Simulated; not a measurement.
# MgF2 (P4_2/mnm): Cu_Mg, q = +1, part 3 of 3

How does the lattice of MgF2 (P4_2/mnm) respond to Cu_Mg at charge +1, and which states lie at the filling edge? The model is a cell of 72 host atoms with 1 Mg taken out and 1 Cu put in.

Plane-wave PAW DFT, PBEsol; relaxation and single points of a defect supercell at fixed charge in a uniform background.

So far. Step 2 (Relaxation, PBEsol): After 80 cycles the residual stands at 0.90, against 0.37 at cycle 41 and a least value of 0.021. The cap of 80 cycles in the input ended the loop.

### 4. Single point

Level of this step: plane-wave PAW DFT, PBEsol; single point of a charged defect supercell on the structure relaxed with PBEsol; PAW set soft_1.

Defect states can disperse in a cell of this size, so the energy is taken again at a 2×2×2 shifted mesh, on the relaxed structure. This run also reports how far each state near the gap is spread.

The sampling is now a 2×2×2 shifted mesh.

Input file qp1.point/input.yaml:

```yaml
crystal:
  checkpoint: "../qp1.relax_smeared.run"
  host: checkpoint
total_charge: 1
basis:
  ecutwfc: 420
  xc_grid: 2
hamiltonian:
  xc: pbesol
  pseudopotentials: { kind: paw, paw: { folder: soft_1 }, xc_functional: pbe }
kpoints:
  mp_grid: { grid: [2, 2, 2], shift: [0.5, 0.5, 0.5] }
scf:
  occupations: { method: fermi_dirac, width: 0.01 }
  max_iter: 80
output:
  forces: true
  eigenvalues: true
  charged_corrections:
    epsilon: [2.03, 2.03, 2.06]
    static_epsilon: [5.73, 5.73, 4.84]
    defect_position: [0.5, 0.5, 0.666667]
  eigenstates: { localisation: true }
  populations: true
  band_densities: [{ bands: [v1, v1] }, { bands: [c1, c1] }]
  write_density: true
  write_potential: true
  volumetric_format: npy
checkpoint:
  read: "../qp1.relax_smeared.run"
  write: "../qp1.point.run"
  compress: false
  write_wavefunctions: false
  write_every: 100000
```

Run with:

```bash
dft run input.yaml --threads 4 --pin off --max-ram 15073MiB --backend cpu --events-out ev --progress --plain --runs-dir out
```

Numbers of over 12 decimals in the logs are rounded to 6 here.

Log:

```text
[...]
crystal.checkpoint: the structure is that of <dir>, a `relax` run, at its step 6: its result, under pbesol at a charge of 1 e; 72 atoms read, 0 with a starting moment; crystal.structure_sha256 for this input is
[...]
Crystal: 72 atoms, lattice volume = 791.292 Å³
Basis set: ecut = 420 eV, 15483 PW (Γ), exchange–correlation on 128×128×128 points (8 copies of the dense FFT grid, shifted against one another)
Bands: 364, of which v1, the nominal top of the filled ones, is band 292 counted from 1 (291 counted from 0)
Symmetry: 1 space group operations
[...]
k-points: 4 of 8 (time reversal used)
[...]
Stability of the state it starts from, as read at its close in the unpolarized treatment: not read negative (Ritz values of 1 − χ₀K, real part plus size of imaginary part, from 1.0 to 25, by its mixing steps under no symmetry)
[...]
SCF iter  59: F=-89104.138258 eV  HF=-89104.138258 eV  |F-HF|=6.25e-8  |Δ(HF+E_count)|=   2.08e-9  Δρ=3.46e-6  dr2=7.47e-8  ethr=1.71e-11  ⟨swp⟩=5.0  Hψ=7232  notcnv=0
SCF 1 converged in 59 iterations: F = -89104.138258 eV  dr2 = 7.47e-8
[...]
SCF converged after 59 iterations
Free energy (F): -89104.138258 eV
[...]
Internal energy: -89104.110806 eV  (E = F + TS)
E sigma→0 (E₀):  -89104.124532 eV
Entropy (-TS):   -0.027452 eV (-0.381 meV/atom)
Fermi energy:    2.748317 eV
[...]
--- Forces (eV/Å), atoms counted from 1 ---
  atom   1  Mg     0.00457354     0.00272239     0.00053731
  atom   2  Mg     0.00075017     0.00088487    -0.00413517
  [... 12 atoms left out ...]
  atom  15  F      0.00295620     0.00211970    -0.00092146
  [... 12 atoms left out ...]
  atom  28  F     -0.00282581    -0.00091507    -0.00107375
  [... 5 atoms left out ...]
  atom  34  F      0.00093057     0.00279220    -0.00127608
  atom  35  F      0.00010442    -0.00075489     0.00074680
  [... 12 atoms left out ...]
  atom  48  F     -0.00155835    -0.00306357     0.00291706
  [... 5 atoms left out ...]
  atom  54  F      0.00230739     0.00058193    -0.00063496
  [... 1 atom left out ...]
  atom  56  Mg    -0.00098139    -0.00270996    -0.01788090
  [... 5 atoms left out ...]
  atom  62  Mg     0.00068099     0.00093906     0.01800063
  [... 5 atoms left out ...]
  atom  68  Cu    -0.00071063     0.00099396    -0.00044882
  [... 2 atoms left out ...]
  atom  71  F     -0.00202029    -0.00302538     0.00174445
  [... 1 atom left out ...]
  max |Σ_I F_I| component: 1.55e-5 eV/Å
[...]
F Makov-Payne    = n/a  (the rows are of the electrons' constant alone; dft place-levels tells what screens the charge)
[...]
--- Band table (eV) ---
[...]
[... further k-points left out ...]
--- Löwdin populations: 72 sites ---
  site symbol       q [e]
     0     Mg      8.3420
     1     Mg      8.3413
  [... 12 atoms left out ...]
    14      F      7.6199
  [... 12 atoms left out ...]
    27      F      7.6319
  [... 5 atoms left out ...]
    33      F      7.6328
    34      F      7.7753
  [... 12 atoms left out ...]
    47      F      7.6327
  [... 5 atoms left out ...]
    53      F      7.6319
  [... 1 atom left out ...]
    55     Mg      8.3420
  [... 5 atoms left out ...]
    61     Mg      8.3420
  [... 5 atoms left out ...]
    67     Cu     17.4197
  [... 2 atoms left out ...]
    70      F      7.6200
  [... 1 atom left out ...]
  spilling = 0.004256 (of n_electrons = 584.000000)
--- Band densities, each state counted as filled ---
  window                                       electrons  max residual (eV)  cut levels
  bands: [v1, v1]                               2.000000             1.9e-9           0
  bands: [c1, c1]                               2.000000             2.1e-9           0
```

The job ended after 5.9 min (4 threads of Arm Neoverse V1, shared host; peak memory 5 GiB; 23 min of CPU time).

Under PBEsol at a 2×2×2 shifted mesh the largest force component on this structure is 0.02 eV/Å.

States next to the filling edge at the first k-point, on the run's own zero (eigenstates.tsv). The participation number counts the atoms that a state is spread over, of 72; bands count from 0.

```
spin  band  energy (eV)  occupation  participation  largest share on  share
both   287        2.018        2.00           27.3               F27   0.05
both   288        2.020        2.00           36.6               F11   0.04
both   289        2.025        2.00           25.5               F63   0.08
both   290        2.216        2.00           40.6               F40   0.04
both   291        2.747        1.05            3.2              Cu68   0.51
both   292        2.752        0.84            3.3              Cu68   0.52
both   293        9.690        0.00           65.7              Cu68   0.03
both   294       10.813        0.00           44.9              Cu68   0.07
both   295       11.019        0.00           56.4               F39   0.02
both   296       11.054        0.00           62.1                F3   0.03
both   297       11.890        0.00           48.6              Cu68   0.05
```

Löwdin populations of the atoms near the centre, and their excess over far atoms of the same element, which can also hold differences between inequivalent host sites (the log counts sites from 0):

```
atom  distance from the centre (Å)  electrons  excess
Cu68                          0.00     17.420       -
 F15                          1.90      7.620  -0.153
 F71                          1.91      7.620  -0.153
 F28                          1.93      7.632  -0.141
 F34                          1.94      7.633  -0.140
 F54                          1.94      7.632  -0.141
 F48                          1.94      7.633  -0.140
Mg62                          3.09      8.342   0.000
```

Valence density in the ab plane at fractional z = 0.667, through the centre, with atoms of Mg and F and Cu within 0.45 Å of it. It is the smooth field of the valence electrons, not physical close to the nuclei.

Values in e/Å³, 13 rows by 16 columns, each cell a mean:
```
 6  0  0  0  0  0  0  3  6  0  0  0  0  0  0  3
 0  0  0  0  1  7  4  0  0  0  0  0  1  7  3  0
 0  0  0  0  1  4  2  0  0  0  0  0  1  5  2  0
 0  1  2  1  0  0  0  0  0  1  2  1  0  0  0  0
 0  2  9  3  0  0  0  0  0  3  9  3  0  0  0  0
 3  0  1  0  0  0  0  3  6  1  1  0  0  0  0  2
15  1  0  0  0  0  1 16 29  2  0  0  0  0  0  8
 1  0  0  0  0  3  2  1  2  0  0  0  0  3  1  1
 0  0  0  0  1  7  5  0  0  0  0  0  1  8  4  0
 0  0  0  0  0  1  0  0  0  0  0  0  0  1  1  0
 0  1  8  3  0  0  0  0  0  2  7  3  0  0  0  0
 0  1  4  2  0  0  0  0  0  1  5  2  0  0  0  0
12  1  0  0  0  0  0  7 12  1  0  0  0  0  0  6
```
Columns run along a (9.3 Å), rows up along b (9.3 Å). Atoms in or near the plane, at fractional coordinates: Mg at (0.00, 0.00), F at (0.36, 0.35), F at (0.16, 0.16), Mg at (0.00, 0.50), F at (0.35, 0.85), F at (0.15, 0.65), Mg at (0.50, 0.00), F at (0.85, 0.35), F at (0.65, 0.15), Cu at (0.50, 0.50), F at (0.85, 0.84), F at (0.65, 0.65).

Electrostatic potential energy in the ab plane at fractional z = 0.667, through the centre, with atoms of Mg and F and Cu within 0.45 Å of it. With pseudopotentials it is smooth inside the atoms' cores, unlike the true potential.

Ten even steps from '_' (-59 eV) to '@' (11 eV), each cell a mean:
```
__::##@@@@@@@@@@@@@@%%++____::##@@@@@@@@@@@@@@%%++__
++##%%@@@@@@@@@@@@%%%%%%**++##%%@@@@@@@@@@@@%%%%%%**
%%@@@@@@@@@@@@%%==--++%%@@%%@@@@@@@@@@@@%%==--**%%%%
@@@@@@@@@@@@@@##--::==%%@@@@@@@@@@@@@@@@**--::==%%@@
@@@@@@@@@@@@@@%%++==**@@@@@@@@@@@@@@@@@@%%====**@@@@
@@@@@@@@@@@@@@@@@@%%@@@@@@@@@@@@@@@@@@@@@@%%%%@@@@@@
@@@@@@##**%%@@@@@@@@@@@@@@@@@@@@####%%@@@@@@@@@@@@@@
@@@@##----++@@@@@@@@@@@@@@@@@@**----**@@@@@@@@@@@@@@
@@@@**--::==@@@@@@@@@@@@@@@@@@++::::++@@@@@@@@@@@@@@
##%%%%**++%%@@@@@@@@@@%%##**####++++##@@@@@@@@@@%%%%
::==%%@@@@@@@@@@@@@@%%++::..--##%%@@@@@@@@@@@@%%##--
__..##@@@@@@@@@@@@@@%%--____..**@@@@@@@@@@@@@@%%==__
__::##@@@@@@@@@@@@@@%%==____..**@@@@@@@@@@@@@@%%++..
++##%%@@@@@@@@@@%%######====**%%@@@@@@@@@@%%%%%%%%**
%%@@@@@@@@@@@@%%==--==%%%%%%%%@@@@@@@@@@%%==--++%%%%
@@@@@@@@@@@@@@##--::--%%@@@@@@@@@@@@@@@@##--::==%%@@
@@@@@@@@@@@@@@%%**==**@@@@@@@@@@@@@@@@@@%%++==**@@@@
@@@@@@@@@@@@@@@@@@@@@@@@@@@@@@@@@@@@@@@@@@@@%%@@@@@@
@@@@@@##**%%@@@@@@@@@@@@@@@@@@@@##**%%@@@@@@@@@@@@@@
@@@@##--::==%%@@@@@@@@@@@@@@@@##----++@@@@@@@@@@@@@@
@@@@##--::==@@@@@@@@@@@@@@@@@@**--::++@@@@@@@@@@@@@@
##%%%%****%%@@@@@@@@@@%%%%##%%%%**++%%@@@@@@@@@@%%%%
..==%%@@@@@@@@@@@@@@%%##--..==%%@@@@@@@@@@@@@@%%##--
__..**@@@@@@@@@@@@@@%%==____..##@@@@@@@@@@@@@@%%==__
```
Columns run along a (9.3 Å; values clipped at the 3rd and 97th percentile), rows up along b (9.3 Å). Atoms in or near the plane, at fractional coordinates: Mg at (0.00, 0.00), F at (0.36, 0.35), F at (0.16, 0.16), Mg at (0.00, 0.50), F at (0.35, 0.85), F at (0.15, 0.65), Mg at (0.50, 0.00), F at (0.85, 0.35), F at (0.65, 0.15), Cu at (0.50, 0.50), F at (0.85, 0.84), F at (0.65, 0.65).

From the caveats of place-levels on the PBEsol run of this state at a 2×2×2 shifted mesh, each cut to its opening words:

- charge +1: its alignment with the host at atomic sites is doubtful: the mean over the far sites moves by +0.0533 eV from their farther parts to their nearer, more than [...]

### 5. Summary of results

* charge: +1
* total moment: none, the run has no spin polarisation
* energy over the lowest state of this charge, uncorrected: 0.67 eV
* energy gained in the first finished relaxation of this state as set up: 1.20 eV, from the randomly displaced start
* largest displacement from the ideal sites: 0.08 Å
* neighbours of Cu68: F 1.91, F 1.91, F 1.94, F 1.94, F 1.94, F 1.94 Å
* correction by place-levels, image charge and alignment (PBEsol): 0.44 eV
* move of Cu68 off its site: 0.00 Å
* states at the filling edge: filled in part

**Reading.** At charge +1 the cell relaxes by 1.20 eV from its start (a figure that depends in part on that start) in its first finished relaxation; after the last one (PBEsol) atoms stand up to 0.08 Å from the ideal sites. place-levels (PBEsol) holds charge +1 at 2 μB (lowest) and 0 μB (0.66 eV over the lowest), and puts (+1/0) at 1.16 eV above the valence top, with a gap of 6.89 eV. Another run of this charge, with another spin or start, lies 0.67 eV lower under PBEsol at a 2×2×2 shifted mesh, so this is not the ground state. The energy fell by 1.204 eV from the randomly displaced start; against the sites as typed, F71 ends farthest off, by 0.08 Å, once the mean shift is taken out. Under PBEsol at a 2×2×2 shifted mesh, some levels at the filling edge are filled in part, under a smearing of 0.01 eV. Fixed occupations did not converge here, and a width of 0.01 eV did. Limits: PBEsol makes the gap too small and tends to spread out bound carriers.

[Logs are printed without paths, hosts, clocks, repeated set-up lines and the standing remarks that a program may print on its own settings, such as how far it seeks lower states.]

[Hosts, paths, dates, database ids (printed as entryN), source tags and the programs' standing remarks are cut or masked in the printed files.]

[A defect's name tells the site on which it was built; relaxed atoms can leave that site.]

[For some hosts the program warned that the k-mesh of the response run may be too coarse for force constants and the static dielectric constant; such warnings are not shown here.]
